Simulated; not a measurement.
# Angle-resolved view of the (110) face of bcc V (6-atom slab), part 2 of 3

Aim: the bands that angle-resolved photoemission would see on the (110) face of bcc V (6-atom slab), and the vacuum level.

DFT, PBEsol, plane-wave PAW, scalar-relativistic; PAW set soft_1.

So far. Step 2 (The crystal that the slab is cut from): At this lattice the functional leaves a pressure of -11.3 GPa, which narrows the bands against the functional's own equilibrium. The starting moments died away, so the state found is non-magnetic.

## (4) Layer-resolved bands, DOS and potential

The main run: bands along the zone's path, each state's share in the top and middle regions, the DOS and the planar potential.

File input.yaml:

```yaml
crystal:
  lattice:
    - [2.6229311405, 0.0, 0.0]
    - [-3.4972415207, 2.4729231946, 0.0]
    - [0.0, 0.0, 24.7080715409]
  atoms:
    - { symbol: V, position: [1.0, 1.0, 0.7023077605], spin: 2.0 }
    - { symbol: V, position: [1.0, 0.5, 0.62510465], spin: 2.0 }
    - { symbol: V, position: [1.0, 1.0, 0.543338354], spin: 2.0 }
    - { symbol: V, position: [1.0, 0.5, 0.456661646], spin: 2.0 }
    - { symbol: V, position: [1.0, 1.0, 0.37489535], spin: 2.0 }
    - { symbol: V, position: [1.0, 0.5, 0.2976922395], spin: 2.0 }
magnetization:
  spin_polarized: true
kpoints:
  mp_grid: { grid: [24, 24, 1] }
scf:
  occupations: { method: fermi_dirac, width: 0.05 }
  n_extra_bands: 8
hamiltonian:
  xc: pbesol
  pseudopotentials: { kind: paw, paw: { folder: soft_1 }, xc_functional: pbe }
output:
  forces: true
  write_potential: true
  volumetric_format: []
  dos:
    projected: true
    de: 0.05
    e_range: [-30, 12]
    method: { smearing: { sigma: 0.15, scheme: gaussian } }
  eigenstates:
    kpoints:
      - [0.5, 0.0, 0.0]
      - [0.45833333, 0.0, 0.0]
      - [0.41666667, 0.0, 0.0]
      - [0.375, 0.0, 0.0]
      - [0.33333333, 0.0, 0.0]
      - [0.29166667, 0.0, 0.0]
      # [... 32 more points ...]
      - [0.05, 0.05, 0.0]
      - [0.025, 0.025, 0.0]
    e_range: [-8.0, 4.0]
    unfold:
      supercell_matrix: [[1, 0, 0], [0, 1, 0], [0, 0, 1]]
      layers:
        axis: 3
        edges: [0.135802, 0.415778, 0.415878, 0.584121, 0.584221, 0.864198]
```

On the command line:

```
dft run input.yaml --threads 4 --pin off --max-ram 14336MiB --backend cpu --events-out ev --progress --plain --runs-dir out
```

Numbers of over 12 decimals in the logs are rounded to 6 here.

The program printed:

```text
[...]
Crystal: 6 atoms, lattice volume = 160.264 Å³
Basis set: ecut = 420 eV, 3149 PW (Γ), exchange–correlation on 36×60×360 points (8 copies of the dense FFT grid, shifted against one another)
Bands: 47, of which v1, the nominal top of the filled ones, is band 39 counted from 1 (38 counted from 0)
Symmetry: 8 space group operations
[...]
k-points: 157 of 576
[...]
Starting moments: Σ|m| = 12 μB on 6 of 6 sites
[...]
SCF iter   1: F=—  HF=-17315.168117 eV  |F-HF|=—  |Δ(HF+E_count)|=         —  Δρ=1.11e-1 (↑1.11e-1 ↓7.58e-2)  dr2=5.54e1  dr2_m=1.16e1  M=1.591 μB ∫|m|=1.801 μB  β_m=0.30  ethr=3.10e-3  ⟨swp⟩=8.8  Hψ=76828  notcnv=0
[...]
SCF iter  17: F=-17309.573257 eV  HF=-17309.573257 eV  |F-HF|=3.57e-10  |Δ(HF+E_count)|=  4.73e-11  Δρ=2.15e-7 (↑1.45e-7 ↓2.15e-7)  dr2=4.02e-10  dr2_m=1.95e-11  M=0.000 μB ∫|m|=0.000 μB  ethr=1.13e-12  ⟨swp⟩=10.9  Hψ=103644  notcnv=0
SCF 1 converged in 17 iterations: F = -17309.573257 eV  dr2 = 4.02e-10
[...]
SCF converged after 17 iterations
Magnetization: 0.0000 μB (39.0000 up, 39.0000 down)
Absolute magnetization: 0.0000 μB (∫|ρ↑−ρ↓|, with the PAW one-centre terms)
[...]
Per-site moments (μB) at R_I (Å): [(8.046704329237912e-6, 1.004670), (2.4209087951628063e-6, 1.004670), (4.719266387150019e-6, 1.041497), (4.7192663872438015e-6, 1.041497), (2.4209087950135227e-6, 1.004670), (8.04670432938278e-6, 1.004670)]
Free energy (F): -17309.573257 eV
[...]
Internal energy: -17309.492112 eV  (E = F + TS)
E sigma→0 (E₀):  -17309.532684 eV
Entropy (-TS):   -0.081145 eV (-13.524 meV/atom)
Fermi energy:    6.098661 eV
[...]
--- Forces (eV/Å), atoms counted from 1 ---
  atom   1  V      0.00000000     0.00000000    -0.00306068
  atom   2  V     -0.00000000     0.00000000     0.01490412
  atom   3  V     -0.00000000     0.00000000    -0.46605835
  atom   4  V      0.00000000     0.00000000     0.46605835
  atom   5  V     -0.00000000     0.00000000    -0.01490412
  atom   6  V     -0.00000000     0.00000000     0.00306068
  max |Σ_I F_I| component: 8.41e-17 eV/Å
--- Band table (eV; the first three rows and the last of 314) ---
  k-point 0 ↑: bands = [... 35 lower, 5.8283, 6.2173, 6.3282, 6.3680, 6.4959, 6.5290, 6.5927, 6.6388, ... 4 higher]
  k-point 1 ↑: bands = [... 35 lower, 5.8246, 6.2285, 6.2465, 6.3657, 6.4986, 6.5497, 6.5842, 6.6604, ... 4 higher]
  k-point 2 ↑: bands = [... 35 lower, 5.8099, 6.1016, 6.2244, 6.3142, 6.4859, 6.5079, 6.6157, 6.8253, ... 4 higher]
  k-point 156 ↓: bands = [... 35 lower, 5.1040, 6.2312, 6.2324, 7.3984, 7.6502, 7.6648, 7.9249, 8.2424, ... 4 higher]
```

It took 79 s on 4 threads of Intel Xeon at 2.70GHz, shared host; peak memory 1.7 GiB.

Numbers from this step:

* free energy: -17309.5733 eV
* energy at zero smearing: -17309.5327 eV
* smearing term TS: 0.08114 eV
* Fermi energy: 6.099 eV
* zero of energy: Fermi level
* share of occupied states in no projected shell: 0.0274 of the occupied states in the window
* DOS at the Fermi level: 9.858 states/eV/cell
* work function, upper face: 4.752 eV
* work function, lower face: 4.752 eV

A(k,E), total, spin up over k along the path and E. Zero: Fermi level.

Values in eV⁻¹, 12 rows by 16 columns, each cell a mean:
```
1.67 2.78 2.62 4.89 5.05 1.76 2.13 1.73 3.23 3.13 2.19 1.93 4.35 5.28 2.33 2.17
2.26 3.11 4.60 5.42 6.02 5.52 3.17 3.89 3.36 2.80 4.65 5.35 5.35 6.02 6.00 3.55
2.29 4.80 5.98 4.12 3.89 6.15 6.07 7.01 4.21 3.10 4.96 6.34 4.64 3.51 5.54 6.35
3.33 7.09 5.73 2.40 2.10 2.80 2.45 3.16 3.96 4.19 5.18 4.02 2.64 2.03 2.73 2.46
4.62 4.66 2.33 0.99 0.75 2.30 2.69 2.83 4.67 5.52 5.27 3.02 1.42 0.51 2.01 2.58
4.82 1.05 1.66 1.83 1.86 2.16 3.92 3.73 2.76 2.77 1.36 2.04 1.92 1.61 1.98 3.62
0.73 0.28 1.15 1.67 1.73 1.71 0.99 0.65 0.99 0.69 0.31 1.17 1.45 1.98 1.54 1.26
0.22 0.14 0.75 1.15 1.13 1.02 0.23 0.20 0.22 0.20 0.15 0.58 1.21 1.13 1.22 0.26
0.12 0.09 0.33 1.11 1.13 0.51 0.11 0.11 0.11 0.11 0.09 0.20 1.16 0.97 0.90 0.12
0.07 0.06 0.11 1.16 1.23 0.16 0.07 0.07 0.07 0.07 0.06 0.08 0.90 1.41 0.35 0.07
0.05 0.05 0.06 0.49 0.52 0.07 0.05 0.05 0.05 0.05 0.05 0.05 0.29 0.73 0.10 0.05
0.04 0.04 0.04 0.10 0.11 0.05 0.04 0.04 0.04 0.04 0.04 0.04 0.08 0.13 0.06 0.04
```
Columns: k along the path (Å⁻¹) from 0 to 7.81 (not evenly spaced); rows upwards: E (eV) from -7.7 to 0.981.

A(k,E), total, spin dn over k along the path and E. Zero: Fermi level.

Ten even steps from '0' (0.03 eV⁻¹) to '9' (8.37 eV⁻¹), each cell a mean:
```
123223435312121333222225345111
124334787323332344333236885133
322546677653234432456566777643
123565666895447432357966667964
225776534677678543356775345786
456885333456777644667653334467
248974221222223444665443212322
357532000122223533554431000222
566323000223333567875321001223
762222101223444345323222002234
520111222124443323101212222134
100011222122110121000111221221
000011121120000000000111211110
000001101110000000000011011100
000001111100000000000011111100
000001101100000000000001001000
000000111100000000000001111000
000000111000000000000001110000
000000011000000000000000110000
000000000000000000000000000000
000000000000000000000000000000
000000000000000000000000000000
```
Columns: k along the path (Å⁻¹) from 0 to 7.81 (not evenly spaced); rows upwards: E (eV) from -7.7 to 0.981.

A(k,E), top over k along the path and E. Zero: Fermi level.

Ten even steps from '0' (0.02 eV⁻¹) to '9' (5.46 eV⁻¹), each cell a mean:
```
133224546412121333222236446111
125444898423332355433237986133
223656666654234432566566666543
123565677895456422357976777974
224776534677689543246875335786
456774444456778644566654444567
248985322332223544665443222322
358543000122223533565431001222
476323000233433577975331001333
872222101324455345323222002234
620021222224443333101212222135
100011232122110111000111321221
000011121120000000000111221110
000001111110000000000011111100
000001111100000000000011111100
000001101100000000000001011000
000000111000000000000001111000
000000121000000000000001110000
000000010000000000000000110000
000000000000000000000000000000
000000000000000000000000000000
000000000000000000000000000000
```
Columns: k along the path (Å⁻¹) from 0 to 7.81 (not evenly spaced); rows upwards: E (eV) from -7.7 to 0.981.

A(k,E), middle over k along the path and E. Zero: Fermi level.

Values in eV⁻¹, 12 rows by 16 columns, each cell a mean:
```
1.05 1.06 1.52 2.74 2.74 1.00 1.30 1.09 1.99 1.55 1.36 1.10 2.28 3.12 1.09 1.39
1.90 1.58 2.80 3.80 4.38 3.90 2.06 2.74 2.07 1.84 2.43 3.47 3.78 4.21 4.41 2.31
1.46 3.79 4.33 2.83 2.45 4.12 4.04 4.59 3.08 2.26 3.90 4.37 3.29 2.19 3.68 4.25
2.44 4.90 3.42 1.09 0.94 1.68 1.83 2.06 2.14 2.69 3.41 2.67 1.25 0.88 1.50 1.78
3.24 2.80 1.40 0.64 0.50 1.37 1.77 1.77 3.12 3.59 3.32 1.60 0.92 0.32 1.26 1.62
2.80 0.71 1.08 1.27 1.31 1.26 2.43 2.51 1.72 1.74 0.93 1.40 1.24 1.24 1.14 2.25
0.47 0.18 0.79 0.95 0.97 1.15 0.70 0.45 0.79 0.52 0.20 0.82 0.84 1.09 0.98 0.91
0.14 0.09 0.55 0.71 0.72 0.70 0.15 0.13 0.15 0.13 0.10 0.42 0.76 0.73 0.80 0.18
0.08 0.06 0.26 0.66 0.64 0.39 0.07 0.07 0.08 0.07 0.06 0.16 0.70 0.54 0.62 0.08
0.05 0.04 0.08 0.77 0.81 0.12 0.05 0.05 0.05 0.05 0.04 0.06 0.67 0.83 0.28 0.05
0.03 0.03 0.04 0.43 0.46 0.05 0.03 0.03 0.03 0.03 0.03 0.04 0.25 0.65 0.07 0.03
0.03 0.02 0.03 0.07 0.08 0.03 0.02 0.02 0.03 0.02 0.02 0.03 0.06 0.09 0.04 0.02
```
Columns: k along the path (Å⁻¹) from 0 to 7.81 (not evenly spaced); rows upwards: E (eV) from -7.7 to 0.981.

Peaks of A(k,E) at the labelled points: for each region the eleven nearest the zero at most, each over 6 % of that point's highest, and the highest may be left out; weight and spread sum the levels within three half widths or 0.3 eV, so near peaks share levels. Peaks of the spectral function, the first 40 of 85 rows:

```csv
point,weight on,E (eV),A (1/eV),weight near the peak,rms spread of levels (eV)
"(½,0)",total,-2.92,14.17,14,0.26
"(½,0)",total,-2.3,9.541,10,0.304
"(½,0)",total,-1.12,7.794,6,0.139
"(½,0)",total,0.14,7.118,4,0.001
"(½,0)",top,-2.88,5.322,5.432,0.275
"(½,0)",top,-2.32,2.698,4.185,0.323
"(½,0)",top,-1.08,2.757,2.116,0.14
"(½,0)",top,0.14,2.049,1.125,0.001
"(½,0)",middle,-3.06,4.093,3.081,0.135
"(½,0)",middle,-2.3,4.17,3.421,0.238
"(½,0)",middle,-1.2,2.441,1.765,0.125
"(½,0)",middle,0.14,3.018,1.75,0.001
Γ,total,-6.44,3.67,4,0.289
Γ,total,-5.86,3.786,4,0.289
Γ,total,-4.86,3.713,2,0
Γ,total,-3.94,4.373,4,0.222
Γ,total,-3.44,5.881,6,0.265
Γ,total,-1.28,7.296,6,0.278
Γ,total,-0.32,12.34,14,0.335
Γ,total,0.4,17.45,14,0.141
Γ,top,-6.42,0.987,1.358,0.278
Γ,top,-5.86,1.546,1.358,0.278
Γ,top,-4.86,1.215,0.643,0
Γ,top,-3.94,1.615,1.62,0.221
Γ,top,-3.5,2.022,2.02,0.253
Γ,top,-1.26,2.922,2.063,0.231
Γ,top,-0.32,4.632,4.428,0.306
Γ,top,0.4,5.915,4.528,0.137
Γ,middle,-6.44,1.702,1.282,0.236
Γ,middle,-5.88,0.697,1.282,0.236
Γ,middle,-4.86,1.282,0.714,0
Γ,middle,-3.94,1.142,0.76,0.212
Γ,middle,-3.34,2.299,1.467,0.074
Γ,middle,-1.28,1.455,1.873,0.292
Γ,middle,-0.68,2.774,2.523,0.266
Γ,middle,-0.26,3.159,5.135,0.379
Γ,middle,0.26,6.005,5.939,0.26
"(0,½)",total,-3.14,9.147,8,0.148
"(0,½)",total,-2.92,9.466,8,0.148
"(0,½)",total,-2.32,7.976,8,0.287
```

The DOS has structure finer than the step of the table below, so its rows give means over 0.5 eV, whole bins alone (the curve runs from -8.22 to 0.775 eV). Peaks (eV: height): total -2.33: 8.46, -0.42: 13.1; V 3d -2.33: 7.00, -1.02: 10.9, -0.42: 11.3; V 4s -3.12: 1.65, -0.33: 1.13; V 4p* -0.42: 0.668.

* holds the states left over by the projection beside any projected weight of its own. Table of DOS by E, zero at the Fermi level; means over each step; values in states/eV/cell:

```csv
E (eV),total,V 3d,V 4s,V 4p*
-7.0,8.3e-5,0,8.3e-5,0
-6.5,0.0873,1.4e-4,0.0862,8.9e-4
-6.0,0.293,0.00204,0.285,0.00560
-5.5,0.497,0.00923,0.474,0.0143
-5.0,0.618,0.0278,0.567,0.0230
-4.5,0.883,0.0754,0.771,0.0367
-4.0,1.17,0.199,0.924,0.0500
-3.5,2.19,0.843,1.28,0.0751
-3.0,5.33,3.62,1.58,0.126
-2.5,7.82,6.27,1.33,0.215
-2.0,5.96,5.16,0.598,0.205
-1.5,7.03,6.58,0.199,0.258
-1.0,11.1,10.4,0.311,0.383
-0.5,11.8,10.4,0.876,0.570
0.0,9.79,8.43,0.755,0.599
0.5,5.59,4.75,0.415,0.421
```

Sums over each group's atoms; a table of it gives point samples, which can step over narrow peaks. DOS of the group against E, zero at the Fermi level; 7 of 10 lines; values in states/eV:

```csv
E (eV),other layers: V 3d,layer 1: V 3d,layer 3: V 3d,middle: V 3d,layer 2: V 3d,other layers: V 4s,layer 1: V 4s
-8.18,0,0,0,0,0,0,0
-7.78,0,0,0,0,0,0,0
-7.38,0,0,0,0,0,0,0
-6.78,0,0,0,0,0,1.3e-4,3.1e-5
-6.38,1.1e-4,6.6e-5,1.3e-5,1.3e-5,4.5e-5,0.0383,0.00929
-5.97,7.0e-4,4.0e-4,1.7e-4,1.7e-4,3.0e-4,0.0738,0.0199
-5.58,0.00259,0.00142,0.00114,0.00114,0.00117,0.159,0.0511
-5.17,0.00476,0.00261,0.00310,0.00310,0.00215,0.168,0.0535
-4.58,0.0202,0.0116,0.0122,0.0122,0.00863,0.239,0.109
-4.17,0.0357,0.0174,0.0216,0.0216,0.0183,0.252,0.115
-3.77,0.103,0.0528,0.0502,0.0502,0.0506,0.338,0.169
-3.38,0.373,0.146,0.195,0.195,0.227,0.461,0.212
-2.98,1.23,0.438,0.621,0.621,0.795,0.524,0.236
-2.38,2.49,1.02,0.983,0.983,1.47,0.414,0.248
-1.98,1.60,0.818,0.921,0.921,0.786,0.162,0.117
-1.57,1.67,0.796,0.651,0.651,0.873,0.0531,0.0399
-1.18,3.49,1.55,1.82,1.82,1.94,0.102,0.0680
-0.78,3.05,1.74,1.73,1.73,1.31,0.163,0.114
-0.17,2.83,1.69,1.74,1.74,1.14,0.312,0.205
0.03,2.74,1.65,1.50,1.50,1.09,0.281,0.194
0.23,2.50,1.60,1.05,1.05,0.904,0.234,0.164
0.62,1.40,0.900,0.495,0.495,0.496,0.135,0.108
```

This run's widths, added to any smearing of the DOS itself: Gaussian 0.35 eV, Lorentzian 0.2 eV plus 0.03 an eV of depth. The intensity by binding energy, zero at the Fermi level; values in % of the maximum within 13 eV:

```csv
binding energy (eV),21.2 eV,40.8 eV,1486.7 eV,8047.8 eV,9251.7 eV
-1.0,2.63,2.60,2.72,2.23,2.15
-0.5,6.63,6.56,6.79,5.26,5.05
0.0,49.4,48.9,50.5,38.7,37.1
0.5,99.4,99.5,99.7,69.9,66.7
1.0,99.6,97.3,94.7,44.9,41.3
1.5,69.6,68.1,66.7,34.4,31.9
2.0,55.5,54.1,58.8,54.2,52.7
2.5,58.2,56.6,68.8,90.8,89.8
3.0,36.3,34.8,52.0,99.5,99.6
3.5,13.5,12.9,28.7,81.3,82.2
4.0,5.08,4.89,17.2,61.1,62.0
4.5,2.61,2.51,12.6,49.2,50.0
5.0,1.54,1.48,9.21,37.5,38.1
5.5,1.01,0.960,7.02,29.3,29.8
6.0,0.695,0.663,4.58,19.0,19.3
6.5,0.495,0.476,2.17,8.34,8.46
7.0,0.377,0.365,0.905,2.78,2.81
7.5,0.306,0.298,0.586,1.54,1.56
8.0,0.256,0.249,0.441,1.06,1.07
```

Maxima picked by a test of local sharpness, so broad peaks and shoulders can be missing; peaks within 0.45 eV of a curve's cut are left out. Valence peaks, by row:

```csv
photon energy (eV),binding energy (eV),height (% of the maximum within 13 eV),main shell,its share (%)
21.2,2.35,60.44,V 3d,99.38
21.2,0.95,99.99,V 3d,99.79
21.2,0.55,100,V 3d,99.66
40.8,2.35,58.85,V 3d,99.49
40.8,0.55,100,V 3d,99.76
1487,2.4,69.41,V 3d,76.26
1487,0.5,100,V 3d,87.53
8048,2.9,100,V 4s,91.64
8048,0.4,72.87,V 4s,72
9252,2.95,100,V 4s,93.74
9252,0.4,69.77,V 4s,76.52
```

The planar mean, electrostatic potential oscillates, so the rows of the table below give means over windows of 1.99 Å about each position, cut where the curve ends. Its maxima inside the range that stand out by 2 % of the span (Å: eV): 8.4: -3.42, 10.3: -1.93, 12.4: -0.775, 14.4: -1.93, 16.3: -3.42. Its minima: 7.3: -15.6, 9.2: -15.4, 11.3: -15.4, 13.5: -15.4, 15.5: -15.4, 17.4: -15.6.

From the Fermi level. Table of planar mean, electrostatic potential by z; means over each step:

```csv
z (Å),"planar mean, electrostatic potential (eV)"
0.99,4.75
2.98,4.75
4.97,4.26
6.96,-8.63
8.95,-10.0
10.94,-9.52
12.93,-8.76
14.92,-9.52
16.91,-10.3
18.90,1.51
20.89,4.72
22.88,4.75
```

Shapes are the site's partial DOS without matrix elements, which overweights lines from ligand s bands. Intensity, V L-alpha against emission energy less the core level's binding energy, zero at the Fermi level; read off at these points:

emission energy less the core level's binding energy (eV), intensity, V L-alpha (% of the unpolarised maximum) and a bar:
```
   -8.000        0.3 
   -7.750        0.3 
   -7.500        0.4 
   -7.250        0.4 
   -7.000        0.4 
   -6.750        0.5 
   -6.500        0.5 
   -6.250        0.6 
   -6.000        0.7 
   -5.750        0.9 
   -5.500        1.0 
   -5.250        1.3 
   -5.000        1.6 
   -4.750        2.1 #
   -4.500        2.8 #
   -4.250        3.8 #
   -4.000        5.6 ##
   -3.750        8.8 ###
   -3.500       14.8 ####
   -3.250       24.6 #######
   -3.000       36.8 ###########
   -2.750       48.8 ###############
   -2.500       57.1 #################
   -2.250       59.3 ##################
   -2.000       57.4 #################
   -1.750       59.5 ##################
   -1.500       72.3 ######################
   -1.250       89.4 ###########################
   -1.000       98.6 ##############################
   -0.825      100.0 ##############################
   -0.750       99.9 ##############################
   -0.500       96.5 #############################
   -0.250       81.2 ########################
    0.000       50.9 ###############
    0.250       22.7 #######
    0.500        9.3 ###
    0.750        5.0 #
    1.000        3.3 #
    1.250        2.4 #
```

Shapes are the site's partial DOS without matrix elements, which overweights lines from ligand s bands. Emission peaks, by row:

```csv
line,energy (eV),height (%)
V L-alpha,-2.3,59.51
V L-alpha,-0.8,100
```

Recipe: projected DOS times atomic cross section and asymmetry factor (unpolarised light, 45° from the beam), occupied states only, Fermi edge at 300 K, a Lorentzian width of 0.2 eV growing by 0.03 eV per eV of binding energy, and a resolution of 0.35 eV. Each atom is damped by exp[−depth/(λ cos θ)], θ = 30° from the normal, λ from the universal curve. Curves are cut 10 eV under the photon energy, above any shell that the free atom's threshold puts out of reach, or at the lower edge of the window: 8.2 eV at 21.2 eV, 8.2 eV at 40.8 eV, 8.2 eV at 1486.7 eV, 8.2 eV at 8047.8 eV and 8.2 eV at 9251.7 eV. A star in tables and legends marks shells that hold the states left over by the projection (2.7 % of the filled ones), a stand-in for orbitals that the files don't project on. Matrix elements of the solid and inelastic losses aren't modelled, nor non-dipole terms, which matter above 3 keV.

How the area divides among the shells (%):

```csv
shell,21.2 eV,40.8 eV,1486.7 eV,8047.8 eV,9251.7 eV
V 4s,0.6,0.5,22.9,85.8,88.5
V 4p*,0.1,0.0,1.4,1.5,1.4
V 3d,99.3,99.5,75.7,12.6,10.1
```

Cross sections used, in Mb an electron:

```csv
shell,21.2 eV,40.8 eV,1486.7 eV,8047.8 eV,9251.7 eV
V 4s,0.075,0.061,2.5e-4,5.5e-6,3.8e-6
V 4p*,0.057,0.013,6.1e-5,3.4e-7,2.1e-7
V 3d,2.0,1.9,1.4e-4,1.3e-7,6.8e-8
```

Regions along c: top from 14.4 to 21.4 Å, middle from 10.3 to 14.4 Å.

States with weight above 0.08 nearest the zero at (0,½) of the zone, within the window kept, -6.4 to 1.1 eV (levels that the program groups as degenerate share a row):

```csv
E (eV),"weight, total","weight, top","weight, middle",spin
-1.11,2.00,0.42,1.15,down
-1.11,2.00,0.42,1.15,up
-0.99,2.00,0.79,0.42,down
-0.99,2.00,0.79,0.42,up
-0.96,2.00,0.74,0.51,down
-0.96,2.00,0.74,0.51,up
-0.34,2.00,0.65,0.71,down
-0.34,2.00,0.65,0.71,up
0.38,2.00,0.70,0.59,down
0.38,2.00,0.70,0.59,up
```

States with weight above 0.08 nearest the zero at (½,½) of the zone, within the window kept, -6.4 to 1.1 eV (levels that the program groups as degenerate share a row):

```csv
E (eV),"weight, total","weight, top","weight, middle",spin
-1.11,2.00,0.42,1.15,down
-1.11,2.00,0.42,1.15,up
-0.99,2.00,0.79,0.42,down
-0.99,2.00,0.79,0.42,up
-0.96,2.00,0.74,0.51,down
-0.96,2.00,0.74,0.51,up
-0.34,2.00,0.65,0.71,down
-0.34,2.00,0.65,0.71,up
0.38,2.00,0.70,0.59,down
0.38,2.00,0.70,0.59,up
```

The largest force component on a free atom is 0.015 eV/Å, so the atoms are at rest for these settings too. The starting moments died away, so the state found is non-magnetic. At the Fermi level the DOS is 9.86 states/eV a cell, and on the broadened curves V 3d holds 86 % of the total there.

(Part 2 of 3 ends here.)

[Logs are printed without paths, hosts, clocks, repeated set-up lines and the standing remarks that a program may print on its own settings, such as how far it seeks lower states.]

[Hosts, paths, dates, database ids (printed as entryN), source tags and the programs' standing remarks are cut or masked in the printed files.]

[Maps of the electrostatic potential energy from the program leave out the sawtooth potential of an applied field or a dipole correction, so their vacuum need not be flat; work functions include it.]
